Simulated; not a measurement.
Records of electronic-structure calculations.

```xyz
5
Lattice="4.499 0.000 0.000 -2.249 3.896 0.000 0.000 0.000 7.116" Properties=species:S:1:pos:R:3 pbc="T T T" subject="Quasi-harmonic thermodynamics of Mg3Sb2 (P-3m1)" method="DFT LDA, scalar-relativistic, plane waves, PAW; PAW set soft_1" program="unnamed code" settings_of_one_run="cutoff 487.2 eV, 10×10×6 k-mesh, Gaussian occupations, smearing width 0.01 eV, search for lower states off, highest temperature 800 K, menu sort level, 2×2×1 q-mesh, PAW set soft 1" cost="4 runs, 84 min in all on 4 threads of Arm Neoverse V1, shared host (the runs of this entry)" notes="The database entry behind the starting cell differs from later determinations by our own check (about 0.5 % long). The program’s warnings: thermal expansion settings. Between 298.15 and 800 K the bulk modulus falls by 33 % and the Grüneisen parameter grows; in this range the quasi-harmonic approximation, which lacks anharmonicity at fixed volume, tends to overshoot. The program warned that the phonons of some cells were interpolated without the dipole term." settings_of_these_figures="LDA, 487.2 eV, k 10×10×6, q 2×2×1" volume_expansion_coefficient_at_298_k="59.27 1e-6/K" c_p_at_298_k="24.37 J/mol-atom/K" entropy_at_298_k="37.66 J/mol-atom/K" isothermal_bulk_modulus_at_298_k="42.45 GPa" grueneisen_parameter_at_298_k="1.624" volume_at_298_k="25.40 Å³/atom" principal_linear_expansion_coefficients_at_298_k="17.65, 17.65, 23.97 1e-6/K"
Mg    0.000    2.597    4.499
Mg    2.249    1.299    2.617
Mg    0.000    0.000    0.000
Sb    0.000    2.597    1.598
Sb    2.249    1.299    5.518
```

[Logs are printed without paths, hosts, clocks, repeated set-up lines and the standing remarks that a program may print on its own settings, such as how far it seeks lower states.]

[Hosts, paths, dates, database ids (printed as entryN), source tags and the programs' standing remarks are cut or masked in the printed files.]

[A step with changed settings may run another functional than the one named; its input shows which.]
